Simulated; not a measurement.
# V_Rb in Rb2PtF6 (P-3m1), charge +1

Wanted: the geometry of V_Rb at charge +1 in Rb2PtF6 (P-3m1), and the states that it brings. We take a cell of 54 host atoms with 1 Rb taken out.

Method: plane-wave PAW DFT, PBEsol; relaxation and single points of a defect supercell at fixed charge in a uniform background.

### 1. Starting point

The cell holds 53 atoms: 11 Rb, 6 Pt and 36 F. Cell: a = 10.302 Å, b = 10.302 Å, c = 9.618 Å, α = 90.0°, β = 90.0°, γ = 120.0°. It derives from Rb2PtF6 (space group P-3m1). Nearest the centre at fractional (0.333, 0.333, 0.358): F21 at 2.99 Å, F25 at 2.99 Å, F19 at 2.99 Å, F15 at 2.99 Å, F9 at 2.99 Å, F12 at 2.99 Å, F13 at 2.99 Å, F11 at 2.99 Å. The cell carries charge +1.

The host's dielectric constants go in as inputs: (2.49, 2.49, 2.36) for the electrons alone, (6.36, 6.36, 7.24) with the ions, computed on the host (DFPT, PBEsol).

The cell's shortest repeat is 9.6 Å.

### 2. Relaxation, PBEsol

Each atom starts 0.05 Å or so off its site in a random direction: a symmetric start keeps its symmetry, and would miss off-centre moves and Jahn–Teller distortions. Forces are taken at one point at (¼, ¼, ¼). The cell holds 1 electron fewer than the neutral one, with a uniform background that keeps it neutral on the whole.

A first try with fixed occupations did not converge (60 cycles in all, 39 s). This run has a Fermi–Dirac width of 0.01 eV.

qp1.relax_smeared/input.yaml reads:

```yaml
crystal:
  lattice:
    - [8.92193332, 5.15108055, 0.0]
    - [-8.92193327, 5.15108064, 0.0]
    - [0.0, 0.0, 9.61846261]
  atoms:
    - { symbol: Rb, position: [0.0, 0.66666667, 0.35756241] }
    - { symbol: Rb, position: [0.66666667, 0.0, 0.35756241] }
    - { symbol: Rb, position: [0.0, 0.33333333, 0.14243759] }
    - { symbol: Rb, position: [0.33333333, 0.0, 0.14243759] }
    - { symbol: Rb, position: [0.66666667, 0.66666667, 0.14243759] }
    - { symbol: Pt, position: [0.0, 0.0, 0.0] }
    - { symbol: Pt, position: [0.33333333, 0.66666667, 0.0] }
    - { symbol: Pt, position: [0.66666667, 0.33333333, 0.0] }
    - { symbol: F, position: [0.0, 0.15894528, 0.39040639] }
    - { symbol: F, position: [0.33333333, 0.82561195, 0.39040639] }
    - { symbol: F, position: [0.66666667, 0.49227862, 0.39040639] }
    - { symbol: F, position: [0.17438805, 0.50772138, 0.39040639] }
    - { symbol: F, position: [0.50772138, 0.17438805, 0.39040639] }
    - { symbol: F, position: [0.84105472, 0.84105472, 0.39040639] }
    - { symbol: F, position: [0.15894528, 0.0, 0.39040639] }
    - { symbol: F, position: [0.49227862, 0.66666667, 0.39040639] }
    - { symbol: F, position: [0.82561195, 0.33333333, 0.39040639] }
    - { symbol: F, position: [0.0, 0.84105472, 0.10959361] }
    - { symbol: F, position: [0.33333333, 0.50772138, 0.10959361] }
    - { symbol: F, position: [0.66666667, 0.17438805, 0.10959361] }
    - { symbol: F, position: [0.15894528, 0.15894528, 0.10959361] }
    - { symbol: F, position: [0.49227862, 0.82561195, 0.10959361] }
    - { symbol: F, position: [0.82561195, 0.49227862, 0.10959361] }
    - { symbol: F, position: [0.17438805, 0.66666667, 0.10959361] }
    - { symbol: F, position: [0.50772138, 0.33333333, 0.10959361] }
    - { symbol: F, position: [0.84105472, 0.0, 0.10959361] }
    - { symbol: Rb, position: [0.0, 0.66666667, 0.85756241] }
    - { symbol: Rb, position: [0.33333333, 0.33333333, 0.85756241] }
    - { symbol: Rb, position: [0.66666667, 0.0, 0.85756241] }
    - { symbol: Rb, position: [0.0, 0.33333333, 0.64243759] }
    - { symbol: Rb, position: [0.33333333, 0.0, 0.64243759] }
    - { symbol: Rb, position: [0.66666667, 0.66666667, 0.64243759] }
    - { symbol: Pt, position: [0.0, 0.0, 0.5] }
    - { symbol: Pt, position: [0.33333333, 0.66666667, 0.5] }
    - { symbol: Pt, position: [0.66666667, 0.33333333, 0.5] }
    - { symbol: F, position: [0.0, 0.15894528, 0.89040639] }
    - { symbol: F, position: [0.33333333, 0.82561195, 0.89040639] }
    - { symbol: F, position: [0.66666667, 0.49227862, 0.89040639] }
    - { symbol: F, position: [0.17438805, 0.50772138, 0.89040639] }
    - { symbol: F, position: [0.50772138, 0.17438805, 0.89040639] }
    - { symbol: F, position: [0.84105472, 0.84105472, 0.89040639] }
    - { symbol: F, position: [0.15894528, 0.0, 0.89040639] }
    - { symbol: F, position: [0.49227862, 0.66666667, 0.89040639] }
    - { symbol: F, position: [0.82561195, 0.33333333, 0.89040639] }
    - { symbol: F, position: [0.0, 0.84105472, 0.60959361] }
    - { symbol: F, position: [0.33333333, 0.50772138, 0.60959361] }
    - { symbol: F, position: [0.66666667, 0.17438805, 0.60959361] }
    - { symbol: F, position: [0.15894528, 0.15894528, 0.60959361] }
    - { symbol: F, position: [0.49227862, 0.82561195, 0.60959361] }
    - { symbol: F, position: [0.82561195, 0.49227862, 0.60959361] }
    - { symbol: F, position: [0.17438805, 0.66666667, 0.60959361] }
    - { symbol: F, position: [0.50772138, 0.33333333, 0.60959361] }
    - { symbol: F, position: [0.84105472, 0.0, 0.60959361] }
  host:
    repeats: [1, 1, 2]
    atoms:
      - { symbol: Rb, position: [0.0, 0.66666667, 0.71512482] }
      - { symbol: Rb, position: [0.33333333, 0.33333333, 0.71512482] }
      # ... 25 more atoms of the perfect host
total_charge: 1
basis:
  ecutwfc: 420
  xc_grid: 2
hamiltonian:
  xc: pbesol
kpoints:
  mp_grid: { grid: [1, 1, 1], shift: [0.25, 0.25, 0.25] }
scf:
  occupations: { method: fermi_dirac, width: 0.01 }
  max_iter: 60
output:
  forces: true
  charged_corrections:
    epsilon: [2.49, 2.49, 2.36]
    static_epsilon: [6.36, 6.36, 7.24]
    defect_position: [0.333333, 0.333333, 0.355488]
relax:
  f_tol: 0.02
  max_steps: 80
  random_displacement: { amplitude: 0.05, seed: 6877 }
checkpoint:
  write: "../qp1.relax_smeared.run"
  compress: false
  write_wavefunctions: true
  write_every: 100000
```

Command:

```
$ dft run input.yaml --threads 4 --pin off --max-ram 6594MiB --backend cpu --events-out ev --progress --plain --runs-dir out
```

Numbers of over 12 decimals in the logs are rounded to 6 here.

Output:

```text
[... repeated set-up lines and file paths are left out, and long positions are rounded to six places ...]
Engine: dft, aarch64-unknown-linux-gnu
Pseudopotentials: kind: paw
Pseudopotential: Rb, paw, valence charge 9, recommended cutoff 420 eV (normal), Rb.paw
Pseudopotential: Pt, paw, valence charge 18, recommended cutoff 420 eV (normal), Pt.paw
Pseudopotential: F, paw, valence charge 7, recommended cutoff 420 eV (normal), F.paw
Functional definition: PBEsol
  exchange = pbesol_x
  correlation = pbesol_c
Crystal: 53 atoms, lattice volume = 884.083 Å³
Basis set: ecut = 420 eV, 17277 PW (Γ), exchange–correlation on 144×144×144 points (8 copies of the dense FFT grid, shifted against one another)
Bands: 282, of which v1, the nominal top of the filled ones, is band 229 counted from 1 (228 counted from 0)
Symmetry: 1 space group operations
k-points: 1
Non-local potential: Rb, projectors of the file, l = 0: 3, l = 1: 2, l = 2: 2
Non-local potential: Pt, projectors of the file, l = 0: 3, l = 1: 2, l = 2: 2, l = 3: 1
Non-local potential: F, projectors of the file, l = 0: 2, l = 1: 2, l = 2: 1
PAW form: soft (Blöchl's): semilocal exchange-correlation on the pseudo side does not see the compensation charge
PAW frozen core: Rb, regenerated for the run's functional, and the local potential with it (the file was generated under x = pbe(κ = 0.804, μ = 0.219515), c = pbe(β = 0.066725))
PAW frozen core: Pt, regenerated for the run's functional, and the local potential with it (the file was generated under x = pbe(κ = 0.804, μ = 0.219515), c = pbe(β = 0.066725))
PAW frozen core: F, regenerated for the run's functional, and the local potential with it (the file was generated under x = pbe(κ = 0.804, μ = 0.219515), c = pbe(β = 0.066725))
PAW one-centre angular grid: Rb, 110 points (default); XC on 64 Gauss nodes
PAW one-centre angular grid: Pt, 590 points (default); XC on 64 Gauss nodes
PAW one-centre angular grid: F, 110 points (default); XC on 64 Gauss nodes
Initial density: superposition of atomic densities (neutral atoms scaled as one to the charged cell's electrons: chi_scale 0, normalization atom), corrected by the library's trained network
Initial wavefunctions: pseudopotential atomic-orbital guess
Functional: x = pbesol(κ = 0.804, μ = 0.123457), c = pbesol(β = 0.046)
SCF iter   1: F=—  HF=-138519.542122 eV  |F-HF|=—  |Δ(HF+E_count)|=         —  Δρ=2.04e-2  dr2=5.96e0  ethr=1.77e-3  ⟨swp⟩=6.0  Hψ=1094  notcnv=0  defer=23
preconditioner: auto → LDOS  [insulator: Δε(μ)=0.036 eV  Ē_g=15.777 eV  σ=0.010 eV  W_gap=0.72  n_scr=216 (ndim 8)  ℏωp=25.3 eV  f_vac=0.130  D(μ)=53.68/eV (n_scr^D=550)  ε∞_Penn≈3.6  β→1.0]
SCF iter   2: F=—  HF=-138519.600835 eV  |F-HF|=—  |Δ(HF+E_count)|=   5.87e-2  Δρ=3.07e-2  dr2=1.02e1  ethr=1.30e-3  ⟨swp⟩=2.0  Hψ=334  notcnv=0  defer=43
SCF iter   3: F=—  HF=-138519.757731 eV  |F-HF|=—  |Δ(HF+E_count)|=   1.57e-1  Δρ=1.63e-2  dr2=3.75e0  ethr=1.30e-3  ⟨swp⟩=3.0  Hψ=705  notcnv=0  defer=45
SCF iter   4: F=—  HF=-138519.611407 eV  |F-HF|=—  |Δ(HF+E_count)|=   1.46e-1  Δρ=1.84e-2  dr2=5.63e0  ethr=8.19e-4  ⟨swp⟩=3.0  Hψ=700  notcnv=0  defer=43
SCF iter   5: F=—  HF=-138519.550278 eV  |F-HF|=—  |Δ(HF+E_count)|=   6.11e-2  Δρ=2.29e-2  dr2=1.00e1  ethr=8.19e-4  ⟨swp⟩=2.0  Hψ=570  notcnv=0  defer=45
SCF iter   6: F=—  HF=-138519.447376 eV  |F-HF|=—  |Δ(HF+E_count)|=   1.03e-1  Δρ=1.50e-2  dr2=4.83e0  ethr=8.19e-4  ⟨swp⟩=1.0  Hψ=234  notcnv=0  defer=45
SCF iter   7: F=—  HF=-138519.397246 eV  |F-HF|=—  |Δ(HF+E_count)|=   5.01e-2  Δρ=1.18e-2  dr2=2.31e0  ethr=8.19e-4  ⟨swp⟩=3.0  Hψ=563  notcnv=0  defer=44
SCF iter   8: F=—  HF=-138519.326130 eV  |F-HF|=—  |Δ(HF+E_count)|=   7.11e-2  Δρ=9.83e-3  dr2=1.98e0  ethr=5.04e-4  ⟨swp⟩=3.0  Hψ=239  notcnv=0  defer=44
SCF iter   9: F=—  HF=-138519.413044 eV  |F-HF|=—  |Δ(HF+E_count)|=   8.69e-2  Δρ=2.24e-2  dr2=8.42e0  ethr=4.32e-4  ⟨swp⟩=3.0  Hψ=571  notcnv=0  defer=43  recentre
SCF iter  10: F=—  HF=-138519.372145 eV  |F-HF|=—  |Δ(HF+E_count)|=   4.09e-2  Δρ=8.09e-3  dr2=1.40e0  ethr=4.32e-4  ⟨swp⟩=3.0  Hψ=700  notcnv=0  defer=47
SCF iter  11: F=—  HF=-138519.460169 eV  |F-HF|=—  |Δ(HF+E_count)|=   8.80e-2  Δρ=8.40e-3  dr2=1.32e0  ethr=3.05e-4  ⟨swp⟩=3.0  Hψ=237  notcnv=0  defer=47
SCF iter  12: F=—  HF=-138519.408737 eV  |F-HF|=—  |Δ(HF+E_count)|=   5.14e-2  Δρ=8.71e-3  dr2=1.64e0  ethr=2.88e-4  ⟨swp⟩=2.0  Hψ=329  notcnv=0  defer=48
SCF iter  13: F=—  HF=-138519.319875 eV  |F-HF|=—  |Δ(HF+E_count)|=   8.89e-2  Δρ=7.14e-3  dr2=9.47e-1  ethr=2.88e-4  ⟨swp⟩=4.0  Hψ=570  notcnv=0  defer=45
SCF iter  14: F=—  HF=-138519.289992 eV  |F-HF|=—  |Δ(HF+E_count)|=   2.99e-2  Δρ=4.99e-3  dr2=1.95e-1  ethr=2.07e-4  ⟨swp⟩=3.0  Hψ=239  notcnv=0  defer=45
SCF iter  15: F=—  HF=-138519.280535 eV  |F-HF|=—  |Δ(HF+E_count)|=   9.46e-3  Δρ=4.46e-3  dr2=4.84e-1  ethr=4.27e-5  ⟨swp⟩=8.0  Hψ=252  notcnv=0  defer=46  recentre
SCF iter  16: F=—  HF=-138519.273882 eV  |F-HF|=—  |Δ(HF+E_count)|=   6.65e-3  Δρ=3.71e-3  dr2=1.07e-1  ethr=4.27e-5  ⟨swp⟩=2.0  Hψ=328  notcnv=0  defer=46
SCF iter  17: F=—  HF=-138519.266412 eV  |F-HF|=—  |Δ(HF+E_count)|=   7.47e-3  Δρ=1.49e-3  dr2=9.94e-3  ethr=2.34e-5  ⟨swp⟩=2.0  Hψ=242  notcnv=0  defer=46
SCF iter  18: F=—  HF=-138519.267567 eV  |F-HF|=—  |Δ(HF+E_count)|=   1.15e-3  Δρ=2.70e-3  dr2=1.64e-1  ethr=2.17e-6  ⟨swp⟩=2.0  Hψ=512  notcnv=0  defer=46
SCF iter  19: F=—  HF=-138519.266180 eV  |F-HF|=—  |Δ(HF+E_count)|=   1.39e-3  Δρ=1.99e-3  dr2=8.72e-2  ethr=2.17e-6  ⟨swp⟩=4.0  Hψ=372  notcnv=0  defer=46
SCF iter  20: F=—  HF=-138519.265648 eV  |F-HF|=—  |Δ(HF+E_count)|=   5.32e-4  Δρ=1.40e-3  dr2=5.02e-2  ethr=2.17e-6  ⟨swp⟩=2.0  Hψ=283  notcnv=0  defer=46
SCF iter  21: F=—  HF=-138519.265172 eV  |F-HF|=—  |Δ(HF+E_count)|=   4.76e-4  Δρ=6.24e-4  dr2=6.93e-3  ethr=2.17e-6  ⟨swp⟩=1.0  Hψ=236  notcnv=0  defer=46
SCF iter  22: F=—  HF=-138519.265215 eV  |F-HF|=—  |Δ(HF+E_count)|=   4.22e-5  Δρ=6.98e-4  dr2=1.02e-2  ethr=1.51e-6  ⟨swp⟩=1.0  Hψ=236  notcnv=0  defer=46
SCF iter  23: F=—  HF=-138519.265110 eV  |F-HF|=—  |Δ(HF+E_count)|=   1.05e-4  Δρ=4.19e-4  dr2=3.28e-3  ethr=1.51e-6  ⟨swp⟩=1.0  Hψ=236  notcnv=0  defer=46
SCF iter  24: F=—  HF=-138519.265087 eV  |F-HF|=—  |Δ(HF+E_count)|=   2.34e-5  Δρ=2.90e-4  dr2=1.18e-3  ethr=7.17e-7  ⟨swp⟩=1.0  Hψ=236  notcnv=0  defer=46
SCF iter  25: F=—  HF=-138519.265187 eV  |F-HF|=—  |Δ(HF+E_count)|=   1.00e-4  Δρ=4.53e-4  dr2=4.36e-3  ethr=2.57e-7  ⟨swp⟩=2.0  Hψ=241  notcnv=0  defer=46  recentre
SCF iter  26: F=—  HF=-138519.265105 eV  |F-HF|=—  |Δ(HF+E_count)|=   8.20e-5  Δρ=3.53e-4  dr2=3.18e-3  ethr=2.57e-7  ⟨swp⟩=2.0  Hψ=237  notcnv=0  defer=46
[...]
SCF iter   3: F=—  HF=-138520.536581 eV  |F-HF|=—  |Δ(HF+E_count)|=   2.27e-4  Δρ=2.27e-3  dr2=4.10e-2  ethr=2.15e-6  ⟨swp⟩=2.0  Hψ=483  notcnv=0  defer=40  recentre
SCF iter   4: F=—  HF=-138520.534864 eV  |F-HF|=—  |Δ(HF+E_count)|=   1.72e-3  Δρ=6.35e-4  dr2=7.18e-3  ethr=2.15e-6  ⟨swp⟩=1.0  Hψ=242  notcnv=0  defer=40
SCF iter   5: F=—  HF=-138520.534860 eV  |F-HF|=—  |Δ(HF+E_count)|=   4.76e-6  Δρ=6.47e-4  dr2=4.37e-3  ethr=1.57e-6  ⟨swp⟩=1.0  Hψ=242  notcnv=0  defer=40
SCF iter   6: F=—  HF=-138520.534731 eV  |F-HF|=—  |Δ(HF+E_count)|=   1.28e-4  Δρ=3.67e-4  dr2=1.84e-3  ethr=9.54e-7  ⟨swp⟩=1.0  Hψ=242  notcnv=0  defer=40
SCF iter   7: F=—  HF=-138520.534641 eV  |F-HF|=—  |Δ(HF+E_count)|=   9.01e-5  Δρ=2.94e-4  dr2=1.06e-3  ethr=4.01e-7  ⟨swp⟩=1.0  Hψ=242  notcnv=0  defer=40
SCF iter   8: F=—  HF=-138520.534626 eV  |F-HF|=—  |Δ(HF+E_count)|=   1.50e-5  Δρ=2.46e-4  dr2=9.23e-4  ethr=2.31e-7  ⟨swp⟩=1.0  Hψ=242  notcnv=0  defer=40
SCF iter   9: F=—  HF=-138520.534584 eV  |F-HF|=—  |Δ(HF+E_count)|=   4.26e-5  Δρ=2.14e-4  dr2=7.38e-4  ethr=2.02e-7  ⟨swp⟩=1.0  Hψ=242  notcnv=0  defer=40
SCF iter  10: F=—  HF=-138520.534531 eV  |F-HF|=—  |Δ(HF+E_count)|=   5.26e-5  Δρ=1.29e-4  dr2=2.56e-4  ethr=1.61e-7  ⟨swp⟩=1.0  Hψ=242  notcnv=0  defer=40
SCF iter  11: F=—  HF=-138520.534516 eV  |F-HF|=—  |Δ(HF+E_count)|=   1.52e-5  Δρ=7.23e-5  dr2=1.10e-4  ethr=5.60e-8  ⟨swp⟩=1.0  Hψ=242  notcnv=0  defer=40
SCF iter  12: F=—  HF=-138520.534530 eV  |F-HF|=—  |Δ(HF+E_count)|=   1.39e-5  Δρ=5.16e-5  dr2=4.71e-5  ethr=2.41e-8  ⟨swp⟩=1.0  Hψ=242  notcnv=0  defer=40
SCF iter  13: F=—  HF=-138520.534165 eV  |F-HF|=—  |Δ(HF+E_count)|=   3.65e-4  Δρ=3.18e-5  dr2=9.07e-6  ethr=1.03e-8  ⟨swp⟩=1.0  Hψ=242  notcnv=0  defer=40
SCF iter  14: F=—  HF=-138520.534165 eV  |F-HF|=—  |Δ(HF+E_count)|=   3.15e-7  Δρ=2.40e-5  dr2=5.89e-6  ethr=1.98e-9  ⟨swp⟩=1.0  Hψ=242  notcnv=0  defer=40
SCF iter  15: F=—  HF=-138520.534165 eV  |F-HF|=—  |Δ(HF+E_count)|=   1.03e-7  Δρ=2.04e-5  dr2=4.90e-6  ethr=1.29e-9  ⟨swp⟩=1.0  Hψ=242  notcnv=0  defer=40
SCF iter  16: F=—  HF=-138520.534165 eV  |F-HF|=—  |Δ(HF+E_count)|=   1.49e-7  Δρ=2.06e-5  dr2=3.92e-6  ethr=1.07e-9  ⟨swp⟩=1.0  Hψ=242  notcnv=0  defer=40
SCF iter  17: F=—  HF=-138520.534164 eV  |F-HF|=—  |Δ(HF+E_count)|=   3.14e-7  Δρ=1.53e-5  dr2=2.25e-6  ethr=8.56e-10  ⟨swp⟩=1.0  Hψ=242  notcnv=0  defer=40
SCF iter  18: F=—  HF=-138520.534164 eV  |F-HF|=—  |Δ(HF+E_count)|=   2.57e-7  Δρ=1.05e-5  dr2=9.05e-7  ethr=4.92e-10  ⟨swp⟩=1.0  Hψ=242  notcnv=0  defer=40
SCF iter  19: F=—  HF=-138520.534164 eV  |F-HF|=—  |Δ(HF+E_count)|=   5.18e-8  Δρ=6.52e-6  dr2=4.78e-7  ethr=1.97e-10  ⟨swp⟩=1.0  Hψ=242  notcnv=0  defer=40
SCF iter  20: F=—  HF=-138520.534164 eV  |F-HF|=—  |Δ(HF+E_count)|=   1.75e-9  Δρ=4.62e-6  dr2=3.05e-7  ethr=1.04e-10  ⟨swp⟩=1.0  Hψ=242  notcnv=0  defer=40
SCF iter  21: F=—  HF=-138520.534164 eV  |F-HF|=—  |Δ(HF+E_count)|=  6.69e-10  Δρ=3.97e-6  dr2=2.31e-7  ethr=6.67e-11  ⟨swp⟩=1.0  Hψ=242  notcnv=0  defer=40
SCF iter  22: F=—  HF=-138520.534164 eV  |F-HF|=—  |Δ(HF+E_count)|=   9.60e-9  Δρ=3.32e-6  dr2=1.46e-7  ethr=5.05e-11  ⟨swp⟩=1.0  Hψ=242  notcnv=0  defer=40
SCF iter  23: F=—  HF=-138520.534164 eV  |F-HF|=—  |Δ(HF+E_count)|=   4.19e-9  Δρ=2.91e-6  dr2=1.03e-7  ethr=2.18e-11  ⟨swp⟩=3.0  Hψ=531  notcnv=0
SCF iter  24: F=-138520.534164 eV  HF=-138520.534164 eV  |F-HF|=7.58e-8  |Δ(HF+E_count)|=   5.82e-9  Δρ=2.38e-6  dr2=8.29e-8  ethr=2.18e-11  ⟨swp⟩=3.0  Hψ=530  notcnv=0
SCF 5 converged in 24 iterations: F = -138520.534164 eV  dr2 = 8.29e-8
relax step   5: F+E_penalty+E_count = -138520.53416386 eV  Δ(F+E_penalty+E_count) = -1.186e-3 eV  max|allowed force component| = 3.778e-3 eV/Å  Δτ_max = 0.0168 Å  (24 SCF iters, accepted)
NSCF: frozen V_eff on 1 k-points
the band table was solved once a step of the walk had ended and its energy, with any forces and stress, was formed, with the checks that follow a solve (1101 applications of the Hamiltonian). They found nothing against the state; [...]
SCF converged after 24 iterations
Free energy (F): -138520.534164 eV
Harris-Foulkes:  -138520.534164 eV  (|F-HF|=7.58e-8)
Internal energy: -138520.488569 eV  (E = F + TS)
E sigma→0 (E₀):  -138520.511367 eV
Entropy (-TS):   -0.045595 eV (-0.860 meV/atom)
Fermi energy:    3.577125 eV
--- Per-component energies (eV) ---
  E_band       = -4872.509580
  E_kinetic    = 13296.466461
  E_local      = -50969.641998  (includes V_loc(G=0)·N_el)
  E_nonlocal   = 5788.273584
  E_hartree    = 19219.572682
  E_xc         = -5785.619148
  E_vxc        = -6925.277765  (∫ρ·V_xc dr)
  E_paw        = -91108.820877  (= ΣΔE_a)
  E_vpaw       = -4501.531826  (= ΣTr[D̂ρ^β])
  E_aug_tail   = 0.072237  (compensation charges beyond the density's cutoff)
  E_ewald      = -28965.401710
  E_core_change = 4.610200  (= ΣΔE_core)
  E_smearing   = -0.045595  (= −TS)
  E_closure    = -0.000000  (closes the sum)
  E_deformation_potential = 12.632019  (in the stress; not in F)
  Σ components = -138520.534164   (vs F -138520.534164, Δ=0.00e0)
--- Forces (eV/Å), atoms counted from 1 ---
  atom   1  Rb    -0.00054269    -0.00043731    -0.00004753
  atom   2  Rb    -0.00019845    -0.00015044     0.00063653
  [... 6 atoms left out ...]
  atom   9  F     -0.00213353     0.00071839    -0.00141230
  [... 1 atom left out ...]
  atom  11  F     -0.00206083     0.00183640     0.00025588
  atom  12  F      0.00002946    -0.00061671     0.00089048
  atom  13  F      0.00059435    -0.00067771     0.00181294
  [... 1 atom left out ...]
  atom  15  F      0.00180700     0.00071056    -0.00096345
  atom  16  F      0.00172040     0.00250417    -0.00137876
  [... 2 atoms left out ...]
  atom  19  F      0.00036515     0.00001859    -0.00017480
  [... 1 atom left out ...]
  atom  21  F      0.00013208     0.00010497    -0.00097774
  [... 3 atoms left out ...]
  atom  25  F      0.00072674     0.00002187    -0.00052222
  [... 22 atoms left out ...]
  atom  48  F      0.00050449    -0.00079658     0.00118337
  [... 5 atoms left out ...]
  max |Σ_I F_I| component: 9.68e-6 eV/Å
--- Charged-cell corrections in eV (Makov–Payne, q = +1.000 e, ε = [6.360, 6.360, 7.240]) ---
  F (periodic)     = -138520.534164  (uncorrected; the corrections below are reported, never added to it)
  E_corr1          = +0.322786  (monopole, q²α_M/2ε̄L, of the cell on which ε is isotropic)
  F Makov-Payne    = -138520.211378  (F + E_corr1; no measured alignment; for a localised charge, not one spread in a band: unchecked)
  no potential alignment in this run, which stands beside a crystal: run the host's input off dft write-host-input, and read the two finished runs by dft place-levels (neither reads a slab, a wire or a sheet, whose cell leaves a vacuum)
--- Band table (eV) ---
  k-point 0: bands = ["-95.7408", "-95.7403", "-95.7361", "-95.6830", [... 274 left out ...] "13.9358", "14.0295", "14.0310", "14.1428"]
--- Relaxed structure (5 steps of the walk, 5 accepted, 0 SCFs on fresh bases) ---
  F+E_penalty+E_count = -138520.53416386 eV   max|allowed force component| = 3.778e-3 eV/Å
  atoms:
    - { symbol: Rb, position: [0.000500, 0.666878, 0.351099] }
    - { symbol: Rb, position: [0.667185, 9.525402097515512e-5, 0.351041] }
    [... 6 atoms left out ...]
    - { symbol: F, position: [-0.008841, 0.149347, 0.392880] }
    [... 1 atom left out ...]
    - { symbol: F, position: [0.676998, 0.492354, 0.392624] }
    - { symbol: F, position: [0.175593, 0.517929, 0.392248] }
    - { symbol: F, position: [0.518220, 0.175217, 0.392038] }
    [... 1 atom left out ...]
    - { symbol: F, position: [0.149751, -0.009182, 0.392922] }
    - { symbol: F, position: [0.492761, 0.676640, 0.392869] }
    [... 2 atoms left out ...]
    - { symbol: F, position: [0.333349, 0.515600, 0.104730] }
    [... 1 atom left out ...]
    - { symbol: F, position: [0.150921, 0.150725, 0.104975] }
    [... 3 atoms left out ...]
    - { symbol: F, position: [0.515641, 0.333228, 0.104571] }
    [... 22 atoms left out ...]
    - { symbol: F, position: [0.147121, 0.146830, 0.617391] }
    [... 5 atoms left out ...]
```

The job ended after 2 min (4 threads of Arm Neoverse V2, shared host; peak memory 1.7 GiB).

Step by step:

```
step  energy less that of the first step (eV)  largest force component (eV/Å)
   1                                   0.0000                          5.1836
   2                                  -1.1366                          0.5371
   3                                  -1.2027                          0.2990
   4                                  -1.2679                          0.0238
   5                                  -1.2691                          0.0038
```

The atoms that moved most (Å, from the sites as typed, ahead of the random displacement, the mean shift of all atoms taken out):

```
atom      dx      dy     dz  length
 Rb5  -0.001  -0.199  0.150   0.249
 Rb4  -0.170   0.097  0.148   0.246
 Rb3   0.169   0.097  0.149   0.245
 F48   0.000  -0.125  0.079   0.148
 F52   0.107   0.061  0.071   0.142
 F46  -0.105   0.061  0.073   0.142
 F11   0.089   0.052  0.026   0.106
 F16  -0.087   0.052  0.028   0.105
```

The largest force component ends at 0.0038 eV/Å, within the tolerance of 0.02 eV/Å. The energy fell by 1.27 eV, counted from the randomly displaced start.

The atoms nearest to the centre after the run:

```
atom  distance (Å)
 F21         3.072
 F19         3.072
 F25         3.074
  F9         3.075
 F12         3.076
 F15         3.077
 F13         3.081
 F16         3.084
 F11         3.087
```

[end of part 1 of 2]

[Logs are printed without paths, hosts, clocks, repeated set-up lines and the standing remarks that a program may print on its own settings, such as how far it seeks lower states.]

[Hosts, paths, dates, database ids (printed as entryN), source tags and the programs' standing remarks are cut or masked in the printed files.]

[A defect's name tells the site on which it was built; relaxed atoms can leave that site.]

[For some hosts the program warned that the k-mesh of the response run may be too coarse for force constants and the static dielectric constant; such warnings are not shown here.]
